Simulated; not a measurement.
**29Si NMR of paramagnetic MnCu2SiSe4**

Aim: the shifts that the unpaired electrons of Mn give to the NMR lines of 29Si, 77Se and 63Cu in MnCu2SiSe4 at 320 K.

Program: an electronic-structure code. Level of theory: DFT, PBEsol+U, plane-wave PAW, default files (PAW set soft_2), collinear spin, scalar-relativistic. Results are calculated unless marked as measured.

**1. The starting structure**

It takes space group Pmn2_1 (No. 31, orthorhombic). The conventional cell has a = 7.944 Å, b = 6.783 Å, c = 6.567 Å, α = 90.00°, β = 90.00°, γ = 90.00°. Nearest to Se lie 1 Si at 2.33 Å and 2 Cu at 2.40 Å and 1 Mn at 2.56 Å. Nearest to Se lie 1 Si at 2.32 Å and 2 Cu at 2.41 to 2.43 Å and 1 Mn at 2.61 Å. Se has 1 Si at 2.31 Å and 2 Cu at 2.41 Å and 1 Mn at 2.60 Å nearest. Nearest to Cu lie 4 Se at 2.40 to 2.43 Å. Nearest to Mn lie 4 Se at 2.56 to 2.61 Å. Nearest to Si lie 4 Se at 2.31 to 2.33 Å. Farther neighbours and most contacts between anions are not listed.

As a file:

```cif
data_structure
_symmetry_space_group_name_H-M 'P 1'
_symmetry_Int_Tables_number 1
_cell_length_a 7.9440
_cell_length_b 6.7833
_cell_length_c 6.5669
_cell_angle_alpha 90.000
_cell_angle_beta 90.000
_cell_angle_gamma 90.000
_cell_volume 353.86
loop_
_atom_site_label
_atom_site_type_symbol
_atom_site_fract_x
_atom_site_fract_y
_atom_site_fract_z
_atom_site_occupancy
Se1 Se 0.50000 0.30205 0.85802 1
Se2 Se 0.00000 0.69795 0.35802 1
Se3 Se 0.76683 0.84138 0.87870 1
Se4 Se 0.73317 0.15862 0.37870 1
Se5 Se 0.26683 0.15862 0.37870 1
Se6 Se 0.23317 0.84138 0.87870 1
Se7 Se 0.50000 0.65123 0.40134 1
Se8 Se 0.00000 0.34877 0.90134 1
Cu9 Cu 0.74849 0.82488 0.51295 1
Cu10 Cu 0.75151 0.17512 0.01295 1
Cu11 Cu 0.24849 0.17512 0.01295 1
Cu12 Cu 0.25151 0.82488 0.51295 1
Mn13 Mn 0.50000 0.65209 0.00566 1
Mn14 Mn 0.00000 0.34791 0.50566 1
Si15 Si 0.50000 0.32480 0.50419 1
Si16 Si 0.00000 0.67520 0.00419 1
```

The cell is a computed entry of the Materials Project; it need not be the form that is stable at ambient conditions. The atoms were relaxed beforehand at this level of theory at fixed cell, with all moments parallel.

**2. The ferromagnetic state**

The hyperfine field is read from the state with all Mn moments parallel, which stands for the saturated paramagnet. A Hubbard U holds the open shell closer to the ion than the plain functional does, which changes how much spin reaches the ligands.

File input.yaml:

```yaml
crystal:
  lattice:
    - [7.94395, 0.0, 0.0]
    - [0.0, 6.783268, 0.0]
    - [0.0, 0.0, 6.566896]
  atoms:
    - { symbol: Se, position: [0.5, 0.3020531782, 0.8580224512] }
    - { symbol: Se, position: [0.0, 0.6979468218, 0.3580224512] }
    - { symbol: Se, position: [0.7668315247, 0.8413818093, 0.8786958463] }
    - { symbol: Se, position: [0.7331684753, 0.1586181907, 0.3786958463] }
    - { symbol: Se, position: [0.2668315247, 0.1586181907, 0.3786958463] }
    - { symbol: Se, position: [0.2331684753, 0.8413818093, 0.8786958463] }
    - { symbol: Se, position: [0.5, 0.6512328659, 0.4013353083] }
    - { symbol: Se, position: [0.0, 0.3487671341, 0.9013353083] }
    - { symbol: Cu, position: [0.7484864091, 0.8248777096, 0.5129521779] }
    - { symbol: Cu, position: [0.7515135909, 0.1751222904, 0.0129521779] }
    - { symbol: Cu, position: [0.2484864091, 0.1751222904, 0.0129521779] }
    - { symbol: Cu, position: [0.2515135909, 0.8248777096, 0.5129521779] }
    - { symbol: Mn, position: [0.5, 0.6520880312, 0.0056578427], spin: 5.0 }
    - { symbol: Mn, position: [0.0, 0.3479119688, 0.5056578427], spin: 5.0 }
    - { symbol: Si, position: [0.5, 0.3248017894, 0.5041893494] }
    - { symbol: Si, position: [0.0, 0.6751982106, 1.0041893494] }
magnetization:
  spin_polarized: true
kpoints:
  mp_grid: { grid: [3, 3, 3] }
scf:
  lower_state_search: "off"
  occupations: { method: fermi_dirac, width: 0.02 }
hamiltonian:
  xc: pbesol
  hubbard: [{ species: Mn, l: d, u_eff: 3.9 }]
output:
  efg:
    contact_densities: true
    quadrupole_moments_barn: { Cu: -0.22, Mn: 0.33 }
  forces: false
  write_density: true
  write_potential: true
  elf: true
  volumetric_format: npy
```

Run with:

```console
$ dft run input.yaml --threads 4 --pin off --max-ram 8192MiB --backend cpu --events-out ev --progress --plain --runs-dir out
```

Numbers of over 12 decimals in the logs are rounded to 6 here.

What it wrote:

```text
[a pick of lines, long numbers rounded; other set-up, energy and force rows are left out]
Functional definition: PBEsol
Crystal: 16 atoms, lattice volume = 353.863 Å³
Basis set: ecut = 420 eV, 6913 PW (Γ)
Symmetry: 4 space group operations
Magnetic group: BNS 31.123 (UNI 221), of the structure as read, at distance tolerance 7.1e-5 Å
k-points: 8 of 27 (time reversal used)
Functional: x = pbesol(κ = 0.804, μ = 0.123457), c = pbesol(β = 0.046)
SCF iter   1: F=—  HF=-78767.384046 eV  |F-HF|=—  |Δ(HF+E_count)|=         —  Δρ=3.31e-1 (↑1.98e-1 ↓3.31e-1)  dr2=9.80e2  dr2_m=4.54e1  M=0.830 μB ∫|m|=1.200 μB  β_m=0.30  ethr=3.10e-3  ⟨swp⟩=5.9  Hψ=8909  notcnv=0  defer=15
preconditioner: auto → Kerker (q_TF=auto, 2.561 Å⁻¹)  [metal: Δε(μ)=0.014 eV  Ē_g=8.687 eV  σ=0.020 eV  W_gap=0.17  n_scr=98 (ndim 8)  ℏωp=21.1 eV  f_vac=0.048  D(μ)=27.88/eV (n_scr^D=310)]
SCF iter   2: F=—  HF=-78772.787797 eV  |F-HF|=—  |Δ(HF+E_count)|=    5.40e0  Δρ=1.32e-1 (↑1.32e-1 ↓1.10e-1)  dr2=1.14e2  dr2_m=1.87e0  M=10.000 μB ∫|m|=10.115 μB  β_m=0.30  ethr=3.10e-3  ⟨swp⟩=4.6  Hψ=6835  notcnv=0  defer=306
preconditioner: auto → Resta (q_TF=auto, 2.561 Å⁻¹)  ε∞=4.4  [insulator: Δε(μ)=0.600 eV  Ē_g=11.386 eV  σ=0.020 eV  W_gap=1.00  n_scr=98 (ndim 8)  ℏωp=21.1 eV  f_vac=0.053  D(μ)=0.00/eV (n_scr^D=0)  ε∞_Penn≈4.4]
SCF iter   3: F=—  HF=-78736.847397 eV  |F-HF|=—  |Δ(HF+E_count)|=    3.59e1  Δρ=5.68e-2 (↑5.68e-2 ↓4.96e-2)  dr2=2.65e1  dr2_m=1.57e-1  M=10.000 μB ∫|m|=10.159 μB  β_m=0.30  ethr=3.10e-3  ⟨swp⟩=3.6  Hψ=5739  notcnv=0  defer=335
SCF iter   4: F=—  HF=-78732.059562 eV  |F-HF|=—  |Δ(HF+E_count)|=    4.79e0  Δρ=1.79e-2 (↑1.11e-2 ↓1.79e-2)  dr2=2.95e0  dr2_m=7.34e-2  M=10.000 μB ∫|m|=10.155 μB  β_m=0.30  ethr=3.10e-3  ⟨swp⟩=3.2  Hψ=4985  notcnv=0  defer=335
SCF iter   5: F=—  HF=-78732.627394 eV  |F-HF|=—  |Δ(HF+E_count)|=   5.68e-1  Δρ=2.03e-2 (↑2.03e-2 ↓1.97e-2)  dr2=3.47e0  dr2_m=1.62e-1  M=10.000 μB ∫|m|=10.126 μB  β_m=0.30  ethr=1.22e-3  ⟨swp⟩=2.6  Hψ=4851  notcnv=0  defer=342
SCF iter   6: F=—  HF=-78732.111638 eV  |F-HF|=—  |Δ(HF+E_count)|=   5.16e-1  Δρ=9.58e-3 (↑8.71e-3 ↓9.58e-3)  dr2=8.83e-1  dr2_m=7.39e-2  M=10.000 μB ∫|m|=10.139 μB  β_m=0.30  ethr=1.22e-3  ⟨swp⟩=2.5  Hψ=2834  notcnv=0  defer=342
SCF iter   7: F=—  HF=-78732.054001 eV  |F-HF|=—  |Δ(HF+E_count)|=   5.76e-2  Δρ=4.75e-3 (↑3.86e-3 ↓4.75e-3)  dr2=1.36e-1  dr2_m=3.83e-2  M=10.000 μB ∫|m|=10.140 μB  β_m=0.36  ethr=3.65e-4  ⟨swp⟩=2.1  Hψ=3336  notcnv=0  defer=341
SCF iter   8: F=—  HF=-78732.046025 eV  |F-HF|=—  |Δ(HF+E_count)|=   7.98e-3  Δρ=3.65e-3 (↑3.38e-3 ↓3.65e-3)  dr2=1.36e-1  dr2_m=1.68e-2  M=10.000 μB ∫|m|=10.143 μB  β_m=0.50  ethr=5.63e-5  ⟨swp⟩=2.8  Hψ=2817  notcnv=0  defer=341
SCF iter   9: F=—  HF=-78732.032431 eV  |F-HF|=—  |Δ(HF+E_count)|=   1.36e-2  Δρ=7.79e-4 (↑6.42e-4 ↓7.79e-4)  dr2=6.18e-3  dr2_m=4.39e-5  M=10.000 μB ∫|m|=10.148 μB  β_m=0.75  ethr=5.61e-5  ⟨swp⟩=3.1  Hψ=3136  notcnv=0  defer=341
SCF iter  10: F=—  HF=-78732.034990 eV  |F-HF|=—  |Δ(HF+E_count)|=   2.56e-3  Δρ=2.18e-4 (↑2.18e-4 ↓2.04e-4)  dr2=7.68e-4  dr2_m=2.34e-6  M=10.000 μB ∫|m|=10.148 μB  β_m=0.75  ethr=2.55e-6  ⟨swp⟩=2.2  Hψ=3689  notcnv=0  defer=338
SCF iter  11: F=—  HF=-78732.035064 eV  |F-HF|=—  |Δ(HF+E_count)|=   7.45e-5  Δρ=1.24e-4 (↑1.24e-4 ↓1.09e-4)  dr2=1.97e-4  dr2_m=1.04e-6  M=10.000 μB ∫|m|=10.147 μB  β_m=0.69  ethr=3.17e-7  ⟨swp⟩=2.4  Hψ=3568  notcnv=0  defer=338
SCF iter  12: F=—  HF=-78732.035086 eV  |F-HF|=—  |Δ(HF+E_count)|=   2.22e-5  Δρ=8.60e-5 (↑8.60e-5 ↓7.11e-5)  dr2=6.70e-5  dr2_m=2.96e-6  M=10.000 μB ∫|m|=10.148 μB  β_m=0.84  ethr=8.15e-8  ⟨swp⟩=2.1  Hψ=4061  notcnv=0  defer=338
SCF iter  13: F=—  HF=-78732.035142 eV  |F-HF|=—  |Δ(HF+E_count)|=   5.58e-5  Δρ=9.36e-6 (↑9.36e-6 ↓9.28e-6)  dr2=1.35e-6  dr2_m=4.02e-9  M=10.000 μB ∫|m|=10.148 μB  β_m=0.85  ethr=2.77e-8  ⟨swp⟩=2.0  Hψ=2999  notcnv=0  defer=338
SCF iter  14: F=—  HF=-78732.035144 eV  |F-HF|=—  |Δ(HF+E_count)|=   1.68e-6  Δρ=6.53e-6 (↑6.53e-6 ↓6.40e-6)  dr2=5.04e-7  dr2_m=2.66e-9  M=10.000 μB ∫|m|=10.148 μB  β_m=0.92  ethr=5.59e-10  ⟨swp⟩=2.0  Hψ=3694  notcnv=0  defer=338
SCF iter  15: F=-78732.035144 eV  HF=-78732.035144 eV  |F-HF|=1.63e-8  |Δ(HF+E_count)|=   2.26e-7  Δρ=1.46e-6 (↑1.21e-6 ↓1.46e-6)  dr2=2.80e-8  dr2_m=1.63e-10  M=10.000 μB ∫|m|=10.148 μB  ethr=4.13e-11  ⟨swp⟩=9.2  Hψ=10653  notcnv=0
SCF 1 converged in 15 iterations: F = -78732.035144 eV  dr2 = 2.80e-8
SCF converged after 15 iterations
Magnetization: 10.0000 μB (126.0000 up, 116.0000 down)
Absolute magnetization: 10.1516 μB (∫|ρ↑−ρ↓|, with the PAW one-centre terms)
Per-site moments (μB) at R_I (Å): [(0.00298509, 0.960590), (0.00298509, 0.960590), (0.0028413, 0.956859), (0.0028413, 0.956859), (0.0028413, 0.956859), (0.0028413, 0.956859), (0.00241243, 0.954935), (0.00241243, 0.954935), (0.021817, 0.990730), (0.021817, 0.990730), (0.021817, 0.990730), (0.021817, 0.990730), (4.411077, 1.057934), (4.411077, 1.057934), (0.015911, 0.954935), (0.015911, 0.954935)]
Free energy (F): -78732.035144 eV
Fermi energy:    8.712547 eV
--- PAW observables at the nuclei: V_zz in 10²¹ V/m², potentials from the cell's mean, atoms counted from 1 ---
  atom   1  Se V_zz =   +25.108786   η = 0.0171   by run symmetry: allowed
            electrostatic potential = -4709.320348 V   contact ρ = 262390.221823 e/Å³   contact ρ_s (e/Å³): all electrons +0.488562, valence +0.478828
  atom   2  Se V_zz =   +25.108786   η = 0.0171   by run symmetry: allowed
            electrostatic potential = -4709.320348 V   contact ρ = 262390.221823 e/Å³   contact ρ_s (e/Å³): all electrons +0.488562, valence +0.478828
  atom   3  Se V_zz =   +22.375225   η = 0.0196   by run symmetry: allowed
            electrostatic potential = -4709.278043 V   contact ρ = 262391.623077 e/Å³   contact ρ_s (e/Å³): all electrons +0.711671, valence +0.696809
  atom   4  Se V_zz =   +22.375225   η = 0.0196   by run symmetry: allowed
            electrostatic potential = -4709.278043 V   contact ρ = 262391.623077 e/Å³   contact ρ_s (e/Å³): all electrons +0.711671, valence +0.696809
  atom   5  Se V_zz =   +22.375225   η = 0.0196   by run symmetry: allowed
            electrostatic potential = -4709.278043 V   contact ρ = 262391.623077 e/Å³   contact ρ_s (e/Å³): all electrons +0.711671, valence +0.696809
  atom   6  Se V_zz =   +22.375225   η = 0.0196   by run symmetry: allowed
            electrostatic potential = -4709.278043 V   contact ρ = 262391.623077 e/Å³   contact ρ_s (e/Å³): all electrons +0.711671, valence +0.696809
  atom   7  Se V_zz =   +23.104500   η = 0.1746   by run symmetry: allowed
            electrostatic potential = -4709.289127 V   contact ρ = 262391.326521 e/Å³   contact ρ_s (e/Å³): all electrons +0.701351, valence +0.687765
  atom   8  Se V_zz =   +23.104500   η = 0.1746   by run symmetry: allowed
            electrostatic potential = -4709.289127 V   contact ρ = 262391.326521 e/Å³   contact ρ_s (e/Å³): all electrons +0.701351, valence +0.687765
  atom   9  Cu V_zz =    -1.375376   η = 0.8032   by run symmetry: allowed   C_q = +7.3164 MHz
            electrostatic potential = -3754.670412 V   contact ρ = 147243.650356 e/Å³   contact ρ_s (e/Å³): all electrons +0.311387, valence +0.364386
  atom  10  Cu V_zz =    -1.375376   η = 0.8032   by run symmetry: allowed   C_q = +7.3164 MHz
            electrostatic potential = -3754.670412 V   contact ρ = 147243.650356 e/Å³   contact ρ_s (e/Å³): all electrons +0.311387, valence +0.364386
  atom  11  Cu V_zz =    -1.375376   η = 0.8032   by run symmetry: allowed   C_q = +7.3164 MHz
            electrostatic potential = -3754.670412 V   contact ρ = 147243.650356 e/Å³   contact ρ_s (e/Å³): all electrons +0.311387, valence +0.364386
  atom  12  Cu V_zz =    -1.375376   η = 0.8032   by run symmetry: allowed   C_q = +7.3164 MHz
            electrostatic potential = -3754.670412 V   contact ρ = 147243.650356 e/Å³   contact ρ_s (e/Å³): all electrons +0.311387, valence +0.364386
  atom  13  Mn V_zz =    +1.312461   η = 0.2877   by run symmetry: allowed   C_q = +10.4726 MHz
            electrostatic potential = -3026.195852 V   contact ρ = 87584.051873 e/Å³   contact ρ_s (e/Å³): all electrons -1.986393, valence +7.557795
  atom  14  Mn V_zz =    +1.312461   η = 0.2877   by run symmetry: allowed   C_q = +10.4726 MHz
            electrostatic potential = -3026.195852 V   contact ρ = 87584.051873 e/Å³   contact ρ_s (e/Å³): all electrons -1.986393, valence +7.557795
  atom  15  Si V_zz =    +0.304169   η = 0.5668   by run symmetry: allowed
            electrostatic potential = -1357.602540 V   contact ρ = 12762.912000 e/Å³   contact ρ_s (e/Å³): all electrons +0.220137, valence +0.222519
  atom  16  Si V_zz =    +0.304169   η = 0.5668   by run symmetry: allowed
            electrostatic potential = -1357.602540 V   contact ρ = 12762.912000 e/Å³   contact ρ_s (e/Å³): all electrons +0.220137, valence +0.222519
--- Band table (eV; the first three rows and the last of 16) ---
  k-point 0 ↑: bands = ["-102.9755", "-102.9755", "-102.9755", "-102.9755", "-73.9348", "-73.9348", "-60.5550", "-60.5550", "-60.5549", "-60.5549", "-60.5382", "-60.5382", "-60.5381", "-60.5381", "-60.4904", "-60.4904", "-60.4903", "-60.4903", "-42.8275", "-42.8275", "-42.7809", "-42.7809", "-42.7768", "-42.7768", "-39.5508", "-39.5508", "-39.5505", "-39.5505", "-39.5490", "-39.5490", "-39.5225", "-39.5225", "-39.517 [...]
  k-point 1 ↑: bands = ["-102.9755", "-102.9755", "-102.9755", "-102.9755", "-73.9348", "-73.9348", "-60.5550", "-60.5550", "-60.5549", "-60.5549", "-60.5382", "-60.5382", "-60.5381", "-60.5381", "-60.4904", "-60.4904", "-60.4903", "-60.4903", "-42.8275", "-42.8275", "-42.7809", "-42.7809", "-42.7768", "-42.7768", "-39.5508", "-39.5508", "-39.5505", "-39.5505", "-39.5490", "-39.5490", "-39.5225", "-39.5225", "-39.517 [...]
  k-point 2 ↑: bands = ["-102.9755", "-102.9755", "-102.9755", "-102.9755", "-73.9348", "-73.9348", "-60.5550", "-60.5550", "-60.5549", "-60.5549", "-60.5382", "-60.5382", "-60.5381", "-60.5381", "-60.4904", "-60.4904", "-60.4903", "-60.4903", "-42.8275", "-42.8275", "-42.7809", "-42.7809", "-42.7768", "-42.7768", "-39.5508", "-39.5508", "-39.5505", "-39.5505", "-39.5490", "-39.5490", "-39.5225", "-39.5225", "-39.517 [...]
  k-point 7 ↓: bands = ["-102.9525", "-102.9525", "-102.9524", "-102.9524", "-69.1018", "-69.1018", "-60.5337", "-60.5337", "-60.5336", "-60.5336", "-60.5146", "-60.5146", "-60.5146", "-60.5146", "-60.4675", "-60.4675", "-60.4675", "-60.4675", "-39.5492", "-39.5492", "-39.5488", "-39.5488", "-39.5478", "-39.5477", "-39.5214", "-39.5214", "-39.5177", "-39.5177", "-39.5151", "-39.5151", "-39.5148", "-39.5148", "-39.511 [...]
Occupation matrices written to <dir>
```

Wall time 47 s (4 threads of Arm Neoverse V2, shared host); peak memory 1.8 GiB; 3 min of CPU time.

The cell holds 10.00 μB on 2 Mn, so S = 2.50. The contact field is B = (2μ₀/3) μB ρ_s, 7.769 T for 1 e/Å³, and A_iso = γB/(2πS) sums over all ions. The valence part leaves out the polarisation of the shells that the files keep in the core (H has none; for Li and Na most or all inner electrons count as valence):

| site | atom | atoms in cell | links to Mn | field (T) | valence part (T) | A_iso (MHz) |
| --- | --- | --- | --- | --- | --- | --- |
| Si | 15 | 2 | 4 Mn through links of 107° (4) | 1.71 | 1.73 | -5.79 |
| Se(1) | 1 | 2 | bonded to 1 Mn at 2.56 Å | 3.80 | 3.72 | 12.4 |
| Se(2) | 3 | 4 | bonded to 1 Mn at 2.61 Å | 5.53 | 5.41 | 18.0 |
| Se(3) | 7 | 2 | bonded to 1 Mn at 2.60 Å | 5.45 | 5.34 | 17.8 |
| Cu | 9 | 4 | 4 Mn through links of 100 to 108° (4) | 2.42 | 2.83 | 10.9 |

Spin density in the ac plane at fractional y = 0.325, with atoms of Se and Mn and Si within 0.2 Å of it.

Ten even steps from '_' (0.0 e/Å³) to '@' (6.4 e/Å³), each cell a mean:
```
____________________________________________
____________________________________________
____________________________________________
____________________________________________
____________________________________________
____________________________________________
____________________________________________
==..______________________________________--
@@--____________________________________..**
**::____________________________________..==
..________________________________________..
____________________________________________
____________________________________________
____________________________________________
____________________________________________
____________________________________________
____________________________________________
____________________________________________
```
Columns run along a (7.9 Å), rows up along c (6.6 Å). Atoms in or near the plane, at fractional coordinates: Se at (0.50, 0.86), Se at (0.00, 0.90), Mn at (0.00, 0.51), Si at (0.50, 0.50).

(Continued in part 2 of 2.)

[Logs are printed without paths, hosts, clocks, repeated set-up lines and the standing remarks that a program may print on its own settings, such as how far it seeks lower states.]

[Hosts, paths, dates, database ids (printed as entryN), source tags and the programs' standing remarks are cut or masked in the printed files.]
